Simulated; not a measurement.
**What do other settings change for glassy 77SiO2-6SrO-3MgO-10CaO-3Fe2O3 (mol %) (89 atoms)?**

Density of this cell: 2.88 g/cm³. The cell holds 89 atoms: 24 Si, 2 Sr, 1 Mg, 3 Ca, 2 Fe and 57 O. Its edges and angles: a = 10.523 Å, b = 10.523 Å, c = 10.523 Å, α = 90.0°, β = 90.0°, γ = 90.0°. 89 atoms (24 Si, 2 Sr, 1 Mg, 3 Ca, 2 Fe, 57 O) placed at random at 2.58 g/cm³, melted at 4000 K for 10 ps at fixed volume with the Morse and Coulomb pair potential with partial charges (Pedone, Malavasi, Menziani, Cormack and Segre, J. Phys. Chem. B 110, 11780 (2006)). Quenched from 4000 K to 300 K at 100 K/ps and fixed volume, held 10 ps at zero pressure, then minimised at fixed cell.

Geometry: as in the input.

Reference run: Kohn-Sham DFT, PBE, PAW (set soft_2), plane waves, cutoff 420 eV, Γ point, gaussian smearing of 0.025 eV, spin polarised, started with 1 moments up and 1 down in a pattern of our own, ending at 0.0 μB in the cell.

```
r.m.s. force component                           : 0.9298 eV/Å
pressure                                         : 5.323 GPa
gap (highest filled to lowest empty level) : 0.5266 eV
SCF cycles                                       : 22
time                                             : 27 s on 8 threads of Intel Xeon Platinum 8488C (Sapphire Rapids), shared host
```

Variants, in no order:
A. k-mesh 2×2×2
B. cutoff 600 eV
C. rPW86 exchange with PBE correlation+rVV10

Q: Order the variants from the smallest to the largest r.m.s. change of the forces.

B, A, C.

```tsv
variant	Δ force, r.m.s. (meV/Å)	share of r.m.s. force (%)
B. cutoff 600 eV	0.621	0.0668
A. k-mesh 2×2×2	4.67	0.502
C. rPW86 exchange with PBE correlation+rVV10	52.7	5.67
```

In the spin-polarised runs the search for a state of lower energy was switched off. The run was spin polarised, started with 1 moments up and 1 down in a pattern of our own, ending at 0.0 μB in the cell; that starting order needn't be the real material's, and it bears on forces, charges and levels. Without a Hubbard term or exact exchange, open shells on Fe are likely too delocalised.

[Logs are printed without paths, hosts, clocks, repeated set-up lines and the standing remarks that a program may print on its own settings, such as how far it seeks lower states.]

[Hosts, paths, dates, database ids (printed as entryN), source tags and the programs' standing remarks are cut or masked in the printed files.]
